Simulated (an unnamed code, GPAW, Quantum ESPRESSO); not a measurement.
# Monolayer T-SnBr2: surface electronic structure, part 2 of 8

Wanted: the bands by layer, the work function or ionisation potential, and valence spectra of monolayer T-SnBr2.

unnamed code, Quantum ESPRESSO 7.5 and GPAW 26.7.0; DFT, PBEsol, plane-wave PAW, default files, scalar-relativistic (the session's first sound run).

So far, gap on the k-mesh (eV): step 3 (relaxing the atoms) 1.97.

## Step 4: Layer-resolved bands, DOS and potential (continued)

Peaks of A(k,E) at the labelled points: for each region the eleven nearest the zero at most, each over 6 % of that point's highest, and the highest may be left out; weight and spread sum the levels within three half widths or 0.3 eV, so near peaks share levels. Peaks of the spectral function, the first 40 of 63 rows:

| point | weight on | E (eV) | A (1/eV) | weight near the peak | rms spread of levels (eV) |
| --- | --- | --- | --- | --- | --- |
| K | total | -6.39 | 6.362 | 1 | 0 |
| K | total | -3.35 | 12.84 | 2 | 0 |
| K | total | -2.93 | 6.503 | 1 | 0 |
| K | total | -1.69 | 12.46 | 2 | 0 |
| K | total | -0.01 | 6.298 | 1 | 0 |
| K | total | 4.03 | 12.34 | 2 | 0 |
| K | total | 4.51 | 6.477 | 1 | 0 |
| K | top | -6.39 | 0.758 | 0.119 | 0 |
| K | top | -3.35 | 3.413 | 0.53 | 0 |
| K | top | -2.93 | 2.25 | 0.348 | 0 |
| K | top | -1.69 | 4.108 | 0.659 | 0 |
| K | top | -0.01 | 2.092 | 0.332 | 0 |
| K | top | 4.03 | 2.178 | 0.352 | 0 |
| K | top | 4.51 | 1.637 | 0.254 | 0 |
| K | middle | -6.39 | 2.604 | 0.41 | 0 |
| K | middle | -3.35 | 2.749 | 0.431 | 0 |
| K | middle | -2.93 | 0.324 | 0.045 | 0 |
| K | middle | -1.69 | 1.159 | 0.186 | 0 |
| K | middle | -0.01 | 1.067 | 0.17 | 0 |
| K | middle | 4.03 | 5.285 | 0.86 | 0 |
| K | middle | 4.51 | 0.724 | 0.105 | 0 |
| Γ | total | -5.91 | 6.355 | 1 | 0 |
| Γ | total | -1.79 | 15.27 | 5 | 0.064 |
| Γ | total | -1.67 | 20.23 | 5 | 0.064 |
| Γ | total | -0.63 | 6.434 | 1 | 0 |
| Γ | total | 1.97 | 6.39 | 1 | 0 |
| Γ | total | 3.55 | 12.71 | 2 | 0 |
| Γ | top | -5.91 | 0.905 | 0.142 | 0 |
| Γ | top | -1.79 | 5.28 | 1.722 | 0.064 |
| Γ | top | -1.67 | 6.92 | 1.722 | 0.064 |
| Γ | top | -0.63 | 1.524 | 0.236 | 0 |
| Γ | top | 1.97 | 1.464 | 0.229 | 0 |
| Γ | top | 3.55 | 1.525 | 0.24 | 0 |
| Γ | middle | -5.91 | 2.853 | 0.449 | 0 |
| Γ | middle | -1.79 | 1.208 | 0.381 | 0.063 |
| Γ | middle | -1.67 | 1.52 | 0.381 | 0.063 |
| Γ | middle | -0.63 | 1.154 | 0.18 | 0 |
| Γ | middle | 1.97 | 0.834 | 0.13 | 0 |
| Γ | middle | 3.55 | 6.172 | 0.972 | 0 |
| M | total | -6.39 | 6.368 | 1 | 0 |

The DOS has structure finer than the step of the table below, so its rows give means over 1 eV, whole bins alone (the curve runs from -22.5 to 7.62 eV). Peaks (eV: height): total -20.6: 42.5, -13.9: 11.1, -2.5: 6.62, -1.6: 12.2; Br 4p -3.0: 3.66, -2.5: 5.36, -1.6: 12.0, -0.2: 4.20; Sn 5s -6.3: 3.30, -0.2: 1.55; Sn 5p -2.5: 1.15, 2.9: 1.44, 3.5: 4.03, 4.2: 3.91; Br 4s -13.9: 10.3.

DOS against E, zero at the valence-band maximum; means over each step; values in states/eV/cell:

| E (eV) | total | Br 4p | Sn 5s | Sn 5p | Br 4s | Sn 4d |
| --- | --- | --- | --- | --- | --- | --- |
| -21 | 8.39 | 0.00654 | 3.9e-5 | 5.7e-4 | 0.00530 | 8.38 |
| -20 | 1.61 | 0.00114 | 6.8e-6 | 1.0e-4 | 8.0e-4 | 1.61 |
| -19 | 0 | 0 | 0 | 0 | 0 | 0 |
| -18 | 0 | 0 | 0 | 0 | 0 | 0 |
| -17 | 0 | 0 | 0 | 0 | 0 | 0 |
| -16 | 0 | 0 | 0 | 0 | 0 | 0 |
| -15 | 0.00421 | 2.4e-5 | 4.2e-4 | 9.0e-5 | 0.00367 | 0 |
| -14 | 3.99 | 0.00613 | 0.0699 | 0.284 | 3.63 | 0.00669 |
| -13 | 0.00132 | 0 | 5.5e-6 | 5.0e-5 | 0.00126 | 0 |
| -12 | 0 | 0 | 0 | 0 | 0 | 0 |
| -11 | 0 | 0 | 0 | 0 | 0 | 0 |
| -10 | 0 | 0 | 0 | 0 | 0 | 0 |
| -9 | 0 | 0 | 0 | 0 | 0 | 0 |
| -8 | 0 | 0 | 0 | 0 | 0 | 0 |
| -7 | 0.0896 | 0.0251 | 0.0630 | 9.0e-5 | 0.00115 | 0 |
| -6 | 1.91 | 0.520 | 1.30 | 0.00514 | 0.0826 | 2.1e-4 |
| -5 | 0 | 0 | 0 | 0 | 0 | 0 |
| -4 | 0.568 | 0.386 | 3.2e-4 | 0.168 | 0.00920 | 9.8e-5 |
| -3 | 3.37 | 2.54 | 0.0126 | 0.758 | 0.0352 | 0.00106 |
| -2 | 5.53 | 5.18 | 0.00554 | 0.286 | 0.0166 | 0.00543 |
| -1 | 0.663 | 0.617 | 0.0360 | 0.00188 | 0.00106 | 6.9e-4 |
| 0 | 1.87 | 1.34 | 0.499 | 0.00586 | 0.00444 | 2.3e-4 |
| 1 | 0 | 0 | 0 | 0 | 0 | 0 |
| 2 | 0.121 | 0.00692 | 2.5e-5 | 0.0983 | 0.0121 | 0 |
| 3 | 1.90 | 0.320 | 0.00128 | 1.39 | 0.120 | 8.2e-5 |
| 4 | 3.46 | 0.793 | 0.00134 | 2.42 | 0.0672 | 7.3e-5 |
| 5 | 0.522 | 0.150 | 8.3e-6 | 0.324 | 0.00298 | 0 |
| 6 | 1.53 | 0.00794 | 7.6e-4 | 0.00642 | 3.4e-4 | 0 |
| 7 | 3.16 | 0.0110 | 0.00114 | 0.0253 | 7.3e-4 | 0 |

Simulated valence spectra by photon energy, shown to 13 eV, since a deeper line would dwarf them at some energies; the 100 % can be that line's tail at the edge; this run's widths, added to any smearing of the DOS itself: Gaussian 0.35 eV, Lorentzian 0.1 eV plus 0.08 an eV of depth. Table of intensity by binding energy, zero at the valence-band maximum; values in % of the maximum within 13 eV:

| binding energy (eV) | 21.2 eV | 40.8 eV | 400 eV | 1486.7 eV | 5950 eV |
| --- | --- | --- | --- | --- | --- |
| -1.0 | 0.998 | 1.44 | 1.67 | 1.59 | 1.74 |
| -0.5 | 2.31 | 2.85 | 3.22 | 3.20 | 3.85 |
| 0.0 | 27.6 | 29.9 | 33.6 | 34.9 | 47.3 |
| 0.5 | 19.1 | 20.8 | 23.2 | 24.0 | 32.0 |
| 1.0 | 11.0 | 11.6 | 12.0 | 12.0 | 12.7 |
| 1.5 | 80.4 | 80.5 | 80.6 | 80.5 | 80.4 |
| 2.0 | 65.5 | 66.2 | 66.4 | 66.8 | 68.3 |
| 2.5 | 51.6 | 53.2 | 53.4 | 54.6 | 58.6 |
| 3.0 | 38.5 | 40.3 | 40.6 | 41.8 | 46.1 |
| 3.5 | 25.6 | 27.4 | 27.8 | 28.8 | 32.6 |
| 4.0 | 7.37 | 8.44 | 8.95 | 9.16 | 10.6 |
| 4.5 | 2.63 | 3.62 | 4.27 | 4.29 | 5.50 |
| 5.0 | 1.85 | 3.04 | 4.04 | 4.11 | 6.27 |
| 5.5 | 2.55 | 4.48 | 6.78 | 7.27 | 13.5 |
| 6.0 | 6.34 | 10.8 | 17.5 | 19.5 | 40.0 |
| 6.5 | 6.02 | 10.3 | 16.6 | 18.4 | 37.8 |
| 7.0 | 1.91 | 3.90 | 6.03 | 6.38 | 11.8 |
| 7.5 | 0.834 | 2.32 | 3.49 | 3.45 | 5.47 |
| 8.0 | 0.508 | 1.93 | 2.88 | 2.72 | 3.83 |
| 8.5 | 0.359 | 1.84 | 2.75 | 2.54 | 3.33 |
| 9.0 | 0.274 | 1.85 | 2.82 | 2.57 | 3.28 |
| 9.5 | 0.219 | 1.94 | 3.02 | 2.74 | 3.50 |
| 10.0 | 0.181 | 2.09 | 3.33 | 3.04 | 3.98 |
| 10.5 | 0.153 | 2.29 | 3.79 | 3.50 | 4.77 |
| 11.0 | 0.132 | 2.57 | 4.46 | 4.18 | 6.03 |
| 11.5 | - | 2.97 | 5.46 | 5.24 | 8.13 |
| 12.0 | - | 3.58 | 7.12 | 7.05 | 11.9 |
| 12.5 | - | 4.61 | 10.3 | 10.5 | 19.5 |

Maxima picked by a test of local sharpness, so broad peaks and shoulders can be missing; peaks within 0.45 eV of a curve's cut are left out. Valence peaks, by row:

| photon energy (eV) | binding energy (eV) | height (% of the maximum within 13 eV) | main shell | its share (%) |
| --- | --- | --- | --- | --- |
| 21.2 | 6.256 | 7.606 | Br 4p | 99.19 |
| 21.2 | 2.506 | 51.83 | Br 4p | 95.98 |
| 21.2 | 1.656 | 100 | Br 4p | 99.61 |
| 21.2 | 0.2059 | 38.54 | Br 4p | 99.78 |
| 40.8 | 20.61 | 228.8 | Sn 4d | 99.92 |
| 40.8 | 13.96 | 14.39 | Br 4s | 63.66 |
| 40.8 | 6.256 | 12.81 | Br 4p | 58.07 |
| 40.8 | 2.506 | 53.4 | Br 4p | 91.89 |
| 40.8 | 1.656 | 100 | Br 4p | 98.25 |
| 40.8 | 0.2059 | 41.67 | Br 4p | 91.01 |
| 400 | 20.61 | 295.2 | Sn 4d | 99.84 |
| 400 | 13.96 | 43.51 | Br 4s | 84.89 |
| 400 | 6.256 | 20.76 | Sn 5s | 50.88 |
| 400 | 2.506 | 53.66 | Br 4p | 90.97 |
| 400 | 1.656 | 100 | Br 4p | 97.74 |
| 400 | 0.2059 | 46.83 | Br 4p | 80.56 |
| 1487 | 20.61 | 226.3 | Sn 4d | 99.76 |
| 1487 | 13.96 | 48.67 | Br 4s | 88.39 |
| 1487 | 6.256 | 23.22 | Sn 5s | 56.01 |
| 1487 | 2.506 | 54.9 | Br 4p | 88.9 |
| 1487 | 1.656 | 100 | Br 4p | 97.71 |
| 1487 | 0.2059 | 48.65 | Br 4p | 77.54 |
| 5950 | 20.61 | 110 | Sn 4d | 98.93 |
| 5950 | 13.96 | 106 | Br 4s | 95.4 |
| 5950 | 6.256 | 48.19 | Sn 5s | 74.57 |
| 5950 | 2.506 | 58.93 | Br 4p | 82.1 |
| 5950 | 1.656 | 100 | Br 4p | 96.87 |
| 5950 | 0.2059 | 66.27 | Br 4p | 56.42 |

From the valence-band maximum. The planar mean, electrostatic potential by z:

| z (Å) | planar mean, electrostatic potential (eV) |
| --- | --- |
| 0.0 | 6.34 |
| 0.5 | 6.34 |
| 1.0 | 6.34 |
| 1.5 | 6.34 |
| 2.0 | 6.34 |
| 2.5 | 6.34 |
| 3.0 | 6.34 |
| 3.5 | 6.34 |
| 4.0 | 6.34 |
| 4.5 | 6.34 |
| 5.0 | 6.33 |
| 5.5 | 6.29 |
| 6.0 | 6.08 |
| 6.5 | 5.06 |
| 7.0 | 0.0167 |
| 7.5 | -5.09 |
| 8.0 | -3.39 |
| 8.5 | -1.18 |
| 9.0 | 0.390 |
| 9.5 | -0.264 |
| 10.0 | -1.29 |
| 10.5 | -4.52 |
| 11.0 | -4.24 |
| 11.5 | 2.25 |
| 12.0 | 5.55 |
| 12.5 | 6.18 |
| 13.0 | 6.31 |
| 13.5 | 6.34 |
| 14.0 | 6.34 |
| 14.5 | 6.34 |
| 15.0 | 6.34 |
| 15.5 | 6.34 |
| 16.0 | 6.34 |
| 16.5 | 6.34 |
| 17.0 | 6.34 |
| 17.5 | 6.34 |
| 18.0 | 6.34 |

The intensity has structure finer than the step of the table below, so its rows give means over 2 eV, whole bins alone (the curve runs from -22.5 to 1.42 eV). Peaks (eV: height): Br K-beta valence -2.0: 100.0; Br K-beta valence, E along x -2.1: 96.1; Br K-beta valence, E along y -2.1: 96.1; Br K-beta valence, E along z -1.8: 109; Br L3-N1 -14.0: 99.9.

Shapes are the site's partial DOS without matrix elements, which overweights lines from ligand s bands. Table of intensity by emission energy less the core level's binding energy, zero at the valence-band maximum; means over each step; values in % of the unpolarised maximum:

| emission energy less the core level's binding energy (eV) | Br K-beta valence | Br K-beta valence, E along x | Br K-beta valence, E along y | Br K-beta valence, E along z | Br L3-N1 |
| --- | --- | --- | --- | --- | --- |
| -20 | 0.850 | 0.850 | 0.850 | 0.849 | 3.51 |
| -18 | 1.04 | 1.04 | 1.04 | 1.05 | 7.57 |
| -16 | 1.37 | 1.37 | 1.37 | 1.39 | 26.7 |
| -14 | 1.90 | 1.90 | 1.90 | 1.92 | 82.5 |
| -12 | 2.78 | 2.79 | 2.79 | 2.74 | 29.0 |
| -10 | 4.60 | 4.67 | 4.67 | 4.45 | 8.04 |
| -8 | 9.47 | 9.76 | 9.76 | 8.91 | 4.18 |
| -6 | 20.7 | 21.2 | 21.2 | 19.7 | 4.44 |
| -4 | 51.0 | 52.2 | 52.2 | 48.6 | 2.83 |
| -2 | 92.8 | 89.5 | 89.5 | 99.2 | 2.30 |
| 0 | 52.5 | 51.4 | 51.4 | 54.5 | 1.05 |

The spectra weight each projected shell by its atomic cross section (Dirac–Hartree–Slater) and angular factor, for unpolarised light with the analyser at 90° from the beam. Broadening, on top of any smearing of the DOS itself: a Gaussian of 0.35 eV and a Lorentzian of 0.1 eV plus 0.08 times the binding energy (full widths), Fermi edge at 20 K. Each atom is damped by exp[−depth/(λ cos θ)], θ = 30° from the normal, λ from the universal curve. Curves are cut 10 eV under the photon energy, above any shell that the free atom's threshold puts out of reach, or at the lower edge of the window: 11.2 eV at 21.2 eV, 22.5 eV at 40.8 eV, 22.5 eV at 400 eV, 22.5 eV at 1486.7 eV and 22.5 eV at 5950 eV. Dipole terms alone, which is rough above 3 keV; no background, satellites or final-state effects.

Share of each shell in the spectrum's area (%), by photon energy:

| shell | 21.2 eV | 40.8 eV | 400 eV | 1486.7 eV | 5950 eV |
| --- | --- | --- | --- | --- | --- |
| Br 4s | 0.0 | 2.4 | 7.4 | 10.1 | 28.4 |
| Br 4p | 97.7 | 20.7 | 15.8 | 18.7 | 22.1 |
| Sn 5s | 0.0 | 0.9 | 1.8 | 2.6 | 8.6 |
| Sn 5p | 2.3 | 1.0 | 0.7 | 1.1 | 2.3 |
| Sn 4d | 0.0 | 75.0 | 74.3 | 67.4 | 38.6 |

Regions along c: top from 10.4 to 14.8 Å, middle from 8.6 to 9.8 Å.

States with weight above 0.08 nearest the zero at K of the zone, within the window kept, -6.4 to 4.6 eV (levels that the program groups as degenerate share a row):

| E (eV) | weight, total | weight, top | weight, middle |
| --- | --- | --- | --- |
| -6.38 | 1.00 | 0.12 | 0.41 |
| -3.35 | 2.00 | 0.53 | 0.43 |
| -2.93 | 1.00 | 0.35 | 0.04 |
| -1.69 | 2.00 | 0.66 | 0.19 |
| 0.00 | 1.00 | 0.33 | 0.17 |
| 4.02 | 2.00 | 0.35 | 0.86 |
| 4.51 | 1.00 | 0.25 | 0.10 |

States with weight above 0.08 nearest the zero at Γ of the zone, within the window kept, -6.4 to 4.6 eV (levels that the program groups as degenerate share a row):

| E (eV) | weight, total | weight, top | weight, middle |
| --- | --- | --- | --- |
| -5.91 | 1.00 | 0.14 | 0.45 |
| -1.79 | 2.00 | 0.69 | 0.16 |
| -1.67 | 1.00 | 0.29 | 0.11 |
| -1.65 | 2.00 | 0.73 | 0.11 |
| -0.62 | 1.00 | 0.24 | 0.18 |
| 1.97 | 1.00 | 0.23 | 0.13 |
| 3.56 | 2.00 | 0.24 | 0.97 |

States with weight above 0.08 nearest the zero at M of the zone, within the window kept, -6.4 to 4.6 eV (levels that the program groups as degenerate share a row):

| E (eV) | weight, total | weight, top | weight, middle |
| --- | --- | --- | --- |
| -6.38 | 1.00 | 0.13 | 0.41 |
| -3.69 | 1.00 | 0.28 | 0.18 |
| -2.67 | 1.00 | 0.30 | 0.15 |
| -2.45 | 1.00 | 0.29 | 0.15 |
| -1.64 | 1.00 | 0.39 | 0.03 |
| -1.63 | 1.00 | 0.30 | 0.12 |
| -0.48 | 1.00 | 0.31 | 0.18 |
| 2.99 | 1.00 | 0.20 | 0.24 |
| 4.33 | 1.00 | 0.16 | 0.50 |

The largest force component on a free atom is 0.027 eV/Å, so the atoms are at rest for these settings too.

## Step 5: With spin–orbit coupling

This step: DFT, PBEsol, plane-wave PAW, default files, with spin-orbit coupling (unnamed code).

Spin–orbit coupling splits and shifts levels of heavy atoms, so the bands are solved again with spinors.

input.yaml

```yaml
crystal:
  lattice:
    - [4.3298098378, 0.0, 0.0]
    - [-2.1649049189, 3.7497253131, 0.0]
    - [0.0, 0.0, 18.3456020335]
  atoms:
    - { symbol: Br, position: [0.3333333333, 0.6666666667, 0.5885832214] }
    - { symbol: Sn, position: [0.0, 0.0, 0.5] }
    - { symbol: Br, position: [0.6666666667, 0.3333333333, 0.4114167786] }
kpoints:
  mp_grid: { grid: [6, 6, 1] }
  band_path:
    path:
      - [0.3333333333333, 0.3333333333333, 0.0]
      - [0.0, 0.0, 0.0]
      - [0.5, 0.0, 0.0]
      - [0.3333333333333, 0.3333333333333, 0.0]
    npoints: 20
scf:
  occupations: { method: fermi_dirac, width: 0.02 }
  n_extra_bands: 16
hamiltonian:
  xc: pbesol
  pseudopotentials: { kind: paw_fr }
output:
  forces: true
  write_potential: true
  volumetric_format: []
  fatbands: true
magnetization:
  noncollinear: true
  spin_orbit: true
```

Started as:

```bash
$ dft run input.yaml --threads 4 --pin off --max-ram 12288MiB --backend cpu --events-out ev --progress --plain --runs-dir out
```

Numbers of over 12 decimals in the logs are rounded to 6 here.

The log of the run:

```text
[...]
non-collinear run that drives no moment, with spin-orbit: no starting moment large enough to seed its density (crystal.atoms[].spin), no starting occupations that ask for one, no magnetisation constraint and no magnetic field, so the semilocal B_xc is pinned to zero
Crystal: 3 atoms, lattice volume = 297.852 Å³
Basis set: ecut = 420 eV, 5863 PW (Γ), exchange–correlation on 60×60×250 points (8 copies of the dense FFT grid, shifted against one another)
Bands: 44, of which v1, the nominal top of the filled ones, is band 28 counted from 1 (27 counted from 0)
Symmetry: 12 space group operations + 12 with time reversal
[...]
k-points: 7 of 36
Projection manifold: j_resolved (fully-relativistic pseudo-atomic orbitals)
[...]
SCF iter   1: F=—  HF=-11427.954303 eV  |F-HF|=—  |Δ(HF+E_count)|=         —  Δρ=1.14e-2  dr2=9.68e-1  dr2_m=0.00e0 (ungated)  ethr=3.10e-3  |M|=0.00e0 ∫|m|=0.00e0 μB  |m|>n=0.0e0 m-floor=0.0e0 τ_xc=0.0e0  β_m=0.30  ⟨swp⟩=10.6  Hψ=975  notcnv=0  defer=28
[...]
spin=Noncollinear: Resta preconditioning applied to the charge; magnetization (m_x, m_y, m_z) channels mix plain (no charge-response kernel on spin).
SCF iter   2: F=—  HF=-11427.711650 eV  |F-HF|=—  |Δ(HF+E_count)|=   2.43e-1  Δρ=5.96e-3  dr2=1.95e-1  dr2_m=0.00e0 (ungated)  ethr=3.10e-3  |M|=0.00e0 ∫|m|=0.00e0 μB  |m|>n=0.0e0 m-floor=0.0e0 τ_xc=0.0e0  β_m=0.42  ⟨swp⟩=2.0  Hψ=204  notcnv=0  defer=54
[...]
SCF iter   7: F=-11427.675689 eV  HF=-11427.675689 eV  |F-HF|=2.98e-8  |Δ(HF+E_count)|=   1.24e-6  Δρ=2.60e-6  dr2=1.65e-8  dr2_m=0.00e0 (ungated)  ethr=3.57e-10  |M|=0.00e0 ∫|m|=0.00e0 μB  |m|>n=0.0e0 m-floor=0.0e0 τ_xc=0.0e0  ⟨swp⟩=19.7  Hψ=1478  notcnv=0
SCF 1 converged in 7 iterations: F = -11427.675689 eV  dr2 = 1.65e-8
[...]
SCF converged after 7 iterations
Magnetization: |M| = 0.0000 μB,  M = (+0.0000, +0.0000, +0.0000) μB
Absolute magnetization: 0.0000 μB (∫|m|)
  site 0: m = (+0.0000, +0.0000, +0.0000) μB, |m| = 0.0000 μB  (R = 1.23 Å)
  site 1: m = (+0.0000, +0.0000, +0.0000) μB, |m| = 0.0000 μB  (R = 1.23 Å)
  site 2: m = (+0.0000, +0.0000, +0.0000) μB, |m| = 0.0000 μB  (R = 1.23 Å)
Free energy (F): -11427.675689 eV
[...]
Internal energy: -11427.675689 eV  (E = F + TS)
E sigma→0 (E₀):  -11427.675689 eV
Fermi energy:    -2.001413 eV
[...]
--- Forces (eV/Å), atoms counted from 1 ---
  atom   1  Br     0.00000000     0.00000000     0.03111793
  atom   2  Sn     0.00000000     0.00000000     0.00000000
  atom   3  Br    -0.00000000    -0.00000000    -0.03111793
  max |Σ_I F_I| component: 9.25e-18 eV/Å
--- Band table (eV; the first three rows and the last of 7) ---
  k-point 0: bands = [... 24 lower, -4.4756, -4.4756, -3.5718, -3.5718, -1.0499, -1.0499, 0.3850, 0.3850, ... 12 higher]
  k-point 1: bands = [... 24 lower, -4.4409, -4.4409, -3.1886, -3.1886, -0.4448, -0.4448, 0.4427, 0.4427, ... 12 higher]
  k-point 2: bands = [... 24 lower, -4.4407, -4.4407, -3.2453, -3.2453, -0.1179, -0.1179, 1.1540, 1.1540, ... 12 higher]
  k-point 6: bands = [... 24 lower, -4.6193, -4.6193, -2.9675, -2.9675, 0.8855, 0.8855, 1.1481, 1.1481, ... 12 higher]
```

The job ended after 55 s (4 threads of Arm Neoverse V2, shared host; peak memory 1.4 GiB).

This step gave:

```
free energy                                                         : -11427.6757 eV
Fermi energy                                                        : -2.001 eV
gap on the k-mesh                                                   : 1.918 eV
gap on the path                                                     : 1.918 eV
least direct gap on the path                                        : 2.522 eV
valence top on path                                                 : 0 eV
ionisation potential, upper face                                    : 6.326 eV
upper vacuum level less the lowest empty level (Kohn–Sham affinity) : 4.409 eV
ionisation potential, lower face                                    : 6.326 eV
```

Electronic bands along the path, in eV, zero at the valence-band maximum; v1 is the highest filled band, c1 the lowest empty one:

| point | v4 | v3 | v2 | v1 | c1 | c2 |
| --- | --- | --- | --- | --- | --- | --- |
| K | -1.65 | -1.65 | 0.00 | 0.00 | 3.85 | 3.85 |
| halfway | -1.51 | -1.51 | -0.09 | -0.09 | 3.16 | 3.16 |
| Γ | -1.51 | -1.51 | -0.60 | -0.60 | 1.92 | 1.92 |
| halfway | -1.47 | -1.47 | -0.17 | -0.17 | 2.73 | 2.73 |
| M | -1.49 | -1.49 | -0.47 | -0.47 | 2.94 | 2.94 |
| halfway | -1.57 | -1.57 | -0.18 | -0.18 | 3.43 | 3.43 |
| K | -1.65 | -1.65 | 0.00 | 0.00 | 3.85 | 3.85 |

Side by side:

| quantity | this run | base run | difference |
| --- | --- | --- | --- |
| ionisation potential, upper face (eV) | 6.3262 | 6.3415 | -0.0153 |
| upper vacuum level less the lowest empty level (Kohn–Sham affinity) (eV) | 4.4086 | 4.3678 | 0.0408 |
| gap on the k-mesh (eV) | 1.9176 | 1.9737 | -0.0561 |

The two runs differ clearly in the gap on the k-mesh: 1.92 eV against 1.97 eV.

(Part 2 of 8 ends here.)

[Logs are printed without paths, hosts, clocks, repeated set-up lines and the standing remarks that a program may print on its own settings, such as how far it seeks lower states.]

[Hosts, paths, dates, database ids (printed as entryN), source tags and the programs' standing remarks are cut or masked in the printed files.]

[Maps of the electrostatic potential energy from the unnamed code leave out the sawtooth potential of an applied field or a dipole correction, so their vacuum need not be flat; work functions include it.]
